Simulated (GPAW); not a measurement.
TlBr (Pm-3m): how ε∞ follows the gap

The empty bands of TlBr (Pm-3m) are shifted up rigidly by Δ, and ε∞ is computed for each shift.

Symmetry: Pm-3m, No. 221, cubic system. The conventional cell has a = 3.980 Å, b = 3.980 Å, c = 3.980 Å, α = 90.00°, β = 90.00°, γ = 90.00°. Tl on site a is surrounded by 8 Br at 3.45 Å. Br on site b has 8 Tl at 3.45 Å as nearest neighbours.

Method: GPAW 26.7.0, PBE, RPA, k-mesh 9×9×9, local fields up to 50 eV, Lorentzian half width 0.15 eV.

Launch of the response step: `OMP_NUM_THREADS=1 python df.py`. The series took 2.3 min in all, its band step included, on 1 thread of Arm Neoverse V2, with other jobs on the host.

| Δ (eV) | ε∞ |
| --- | --- |
| 0.00 | 5.638 |
| 0.40 | 5.308 |
| 0.80 | 5.027 |
| 1.20 | 4.787 |
| 1.60 | ? |
| 2.00 | 4.392 |

With one effective transition at E₀ and fixed dipole strength, ε∞ − 1 = A/(E₀ + Δ), so 1/(ε∞ − 1) is linear in Δ.

Working, on the rows shown:

| x = Δ (eV) | y = 1/(ε∞ − 1) |
| --- | --- |
| 0 | 0.21561 |
| 0.4 | 0.232126 |
| 0.8 | 0.248324 |
| 1.2 | 0.264061 |
| 2 | 0.294811 |

Means: x̄ = 0.88, ȳ = 0.25099. Σ(x − x̄)(y − ȳ) = 0.09366, Σ(x − x̄)² = 2.368. Slope = 0.09366 / 2.368 = 0.03955; intercept = ȳ − slope · x̄ = 0.21618. Turned back into ε∞, the line misses the rows shown by at most 0.012.

Task: What does the fit predict for the withheld row, and how well does it do?

Result: At x = 1.6 the line gives y = 0.27947, that is 4.578. The run gave 4.576, so the interpolation is off by 0.0023, 0.2 % of the range in the table.

Refitted with all rows, the slope is 0.03959 and the intercept 0.21617. These give E₀ = intercept/slope = 5.5 eV, far above the least direct gap of 2.09 eV: most of the screening comes from transitions well over the edge. Over the first step ε∞ falls by 15 % per eV. Excitons are left out. The values come from a sum over the points of one k-mesh and carry its error, which grows as the direct gap shrinks. Spin-orbit coupling is left out.
